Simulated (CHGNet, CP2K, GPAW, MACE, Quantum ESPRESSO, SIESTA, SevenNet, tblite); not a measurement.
**How far do other methods lie from plane waves? MgAl2C2 (P-3m1) (90 atoms)**

One geometry of MgAl2C2 (P-3m1) (90 atoms) is solved by several programs and methods. How far do their forces lie from a plane-wave PBE run?

Results are calculated, not measured.

## 1. The structure

The cell holds 90 atoms (18 Mg, 36 Al and 36 C), with edges of 10.13, 10.13 and 11.63 Å. Recipe: MgAl2C2, space group P-3m1, structure from the Crystallography Open Database, 3 x 3 x 2 conventional cells; every coordinate displaced by a Gaussian of 0.01 Å. Then every atom was moved at random, 0.05 Å r.m.s. a Cartesian component. The density is 2.96 g/cm³.

## 2. The reference input

Quantum ESPRESSO 7.5: Kohn-Sham DFT, PBE, SSSP efficiency 1.3.0 pseudopotentials, plane waves. Its input, pw.in:

```
&control
  calculation = 'scf'
  pseudo_dir = './pseudo'
  outdir = './tmp'
  disk_io = 'none'
  tprnfor = .true.
  tstress = .true.
/
&system
  ibrav = 0
  nat = 90
  ntyp = 3
  ecutwfc = 45
  ecutrho = 360
  nosym = .true.
  occupations = 'smearing'
  smearing = 'fd'
  degauss = 0.003675
/
&electrons
  conv_thr = 4.5e-07
  electron_maxstep = 100
  mixing_beta = 0.2
  mixing_mode = 'local-TF'
  diagonalization = 'david'
/
ATOMIC_SPECIES
Mg 24.305 Mg.upf
Al 26.982 Al.upf
C 12.011 C.upf
CELL_PARAMETERS angstrom
10.13100 0.00000 0.00000
-5.06550 8.77370 0.00000
0.00000 0.00000 11.63400
ATOMIC_POSITIONS crystal
Mg 0.00131 0.99515 0.00119
Al 0.11553 0.21942 0.18463
Al 0.23121 0.11625 0.31749
C 0.10720 0.21629 0.37481
[... 84 atom lines left out ...]
C 0.78783 0.89524 0.85995
C 0.89427 0.78135 0.63155
K_POINTS gamma
```

```console
$ OMP_NUM_THREADS=1 mpirun -np 4 pw.x -in pw.in > output.txt
```

Elapsed: 2.2 min, on 4 MPI ranks of Arm Neoverse V2, shared host; peak memory 2.7 GiB.

It converged with an r.m.s. force component of 1.4 eV/Å and a pressure of 3.7 GPa.

Its highest filled and lowest empty levels lie 1.81 eV apart on its k-points.

## 3. What was run beside it

- CHGNet: machine-learned potential, published weights.
- CP2K 2026.2: Gaussian basis with GTH pseudopotentials and a plane-wave density; labels give functional, basis (MOLOPT sets; SR short-range, UZH the newer set with its own potentials), grid cutoff/relative cutoff and solver (OT: orbital transformation; TRS4, TC2, SIGN: linear-scaling purification with its sparsity filter), or its built-in tight binding.
- GPAW 26.7.0: PAW with atomic orbitals (LCAO), plane waves or a real-space grid of spacing h.
- MACE: machine-learned potential, published weights.
- Quantum ESPRESSO 7.5: plane waves; labels (QE) give functional, pseudopotential set and cutoffs of waves/density.
- SIESTA 5.4.2: numerical atomic orbitals, whose automatically made sets are far from complete, with PseudoDojo norm-conserving potentials that we converted to its format (checked against plane waves on the same files for H, C, O, Si, Ge and Ca alone); labels give functional, basis size, energy shift and mesh cutoff.
- SevenNet: machine-learned potential, published weights.
- tblite 0.8.0: extended tight binding, driven from Python.

All use the same cell and atoms, and the electronic-structure runs the same k-mesh.

## 4. All runs compared

Differences are against the reference: forces as r.m.s. over components, share as that over the reference's r.m.s. force, slope as the fitted ratio of a run's forces to the reference's.

```tsv
run	Δ force, r.m.s. (meV/Å)	share (%)	slope	Δ pressure (GPa)	Δ gap (eV)	cores	CPU time	memory (GiB)
reference	-	-	-	-	-	4	8.9 min	2.7
CHGNet 0.3.0 potential	563	40.3	0.656	-0.859	-	1	-	-
CP2K PBE, DZVP-UZH, 1200/50 Ry, diagonalisation	203	14.6	1.002	0.102	-0.0414	2	-	-
CP2K PBE, DZVP-UZH, 600/50 Ry, diagonalisation (coarse)	368	26.4	1.002	0.155	-0.0517	4	-	-
GPAW LDA, LCAO dzp, h 0.2 Å	20.6	1.48	0.998	-	-0.0957	1	-	-
GPAW PBE, LCAO dzp, h 0.2 Å	82.7	5.93	1.005	-	-0.0216	1	-	-
GPAW PBE, LCAO sz(dzp), h 0.2 Å (coarse)	549	39.3	1.228	-	0.106	1	-	-
GPAW PBE, LCAO szp(dzp), h 0.2 Å (coarse)	88.2	6.32	1.034	-	-0.106	1	-	-
MACE MPA-0 medium potential	224	16.1	0.874	-0.226	-	1	-	-
QE PBE, gbrv-1.5, 40/200 Ry	9.71	0.695	0.996	-0.0407	0.009	2	4.5 min	1.1
QE PBE, sssp-1.3.0-efficiency, 45/360 Ry, paro	0.076	0.005	1.000	-0.004	-1.0e-4	4	11 min	2.8
SIESTA PBE, DZ, shift 0.01 Ry, mesh 500 Ry (coarse)	501	35.9	1.145	8.80	0.197	2	-	-
SIESTA PBE, DZP, shift 0.01 Ry, mesh 500 Ry	91.6	6.57	1.029	3.13	-0.0864	2	-	-
SevenNet l3i5 potential	227	16.2	0.875	-0.541	-	1	-	-
tblite GFN1-xTB	574	41.2	0.893	27.9	-	1	-	-
```

Rows marked coarse were listed beforehand as settings not expected to be converged; some can still land near the reference.

CPU time is summed over cores on shared hosts, so it is rough.

## 5. Findings

Forces lie from 0.005 % (QE PBE, sssp-1.3.0-efficiency, 45/360 Ry, paro) to 41 % (tblite GFN1-xTB) of the reference's r.m.s. force of 1.4 eV/Å away from it. Other PBE runs on plane waves or a grid: QE PBE, gbrv-1.5, 40/200 Ry 0.69 % and QE PBE, sssp-1.3.0-efficiency, 45/360 Ry, paro 0.005 % of the r.m.s. force; the reference has errors of its own, so differences under a few per cent don't tell which side is nearer the exact PBE result. With the reference's own potentials and cutoffs, another solver or threshold moves forces by 0.005 % (QE PBE, sssp-1.3.0-efficiency, 45/360 Ry, paro). The PBE runs in local orbitals, coarse settings apart, differ by 5.9 % (GPAW PBE, LCAO dzp, h 0.2 Å) to 15 % (CP2K PBE, DZVP-UZH, 1200/50 Ry, diagonalisation); basis, grid and potentials can all enter.

Tight binding differs by 41 % (tblite GFN1-xTB); it is another model, with fitted parameters of its own, and the xTB methods hold dispersion. Machine-learned potentials differ by 16 % (MACE MPA-0 medium potential) to 40 % (CHGNet 0.3.0 potential); they were trained on other programs' data. Among those trained on PBE data the slope goes as low as 0.66, which softening far from their training structures can give, though the reference's k-sampling is untested too. Rows with another functional or a dispersion term differ by 1.5 % (GPAW LDA, LCAO dzp, h 0.2 Å), which mixes the change of model with differences of basis and potentials. Runs with settings chosen to be coarse differ by 6.3 % (GPAW PBE, LCAO szp(dzp), h 0.2 Å) to 39 % (GPAW PBE, LCAO sz(dzp), h 0.2 Å), their programs' other errors included. GPAW PBE, LCAO sz(dzp), h 0.2 Å stiffens the forces by a factor of 1.23 while following their directions (correlation 0.968); the slopes of the 4 GPAW runs lie between 1.00 and 1.23. From CP2K PBE, DZVP-UZH, 600/50 Ry, diagonalisation to the finer CP2K PBE, DZVP-UZH, 1200/50 Ry, diagonalisation the share falls from 26 to 15 %. Pressures at PBE, coarse settings apart, lie -0.04 to +3.13 GPa from the reference's. Gaps at PBE, coarse settings apart, lie -0.09 to +0.01 eV from the reference's, on k-points that hold the band edges only if these fold onto them. A pressure off by over 25 GPa (tblite GFN1-xTB) is no usable stress for this cell.

Caveats: Periodic xTB results under one method name differ between programs and library versions. The potentials hold different valence shells: 288 electrons in the reference, 432 in CP2K with DZVP-UZH, 432 in GPAW, 432 in Quantum ESPRESSO with GBRV and 432 in SIESTA; this bears on time and differences. The reference's pressure holds the uncorrected Pulay stress of its 45 Ry basis, so small pressure differences may be the reference's own error. Machine-learned potentials mimic data converged in k, so the reference's own k-point error enters their differences. The reference's stress is far from hydrostatic: its diagonal is 5.6, 6.0, -0.6 GPa, compression counted positive. The published positions, changed by the recipe (random displacements or longer bonds to H), lie far from the minimum at this level of theory. The electronic-structure runs sample only Γ, in a cell whose shortest periodic width is 9 Å. The reference's pressure of 3.7 GPa reflects the volume that the recipe set, positions that aren't this level's minimum and the coarse k-sampling. Where levels are smeared, the DFT runs use Fermi–Dirac occupations at 580 K (0.05 eV), and energies are free energies. The atoms were displaced at random, and shares hang on the size of the forces that this gives. The reference's cutoffs and mesh weren't converged further here.

[Logs are printed without paths, hosts, clocks, repeated set-up lines and the standing remarks that a program may print on its own settings, such as how far it seeks lower states.]

[Hosts, paths, dates, database ids (printed as entryN), source tags and the programs' standing remarks are cut or masked in the printed files.]

[Cells were taken only where this reference lay near another plane-wave run.]
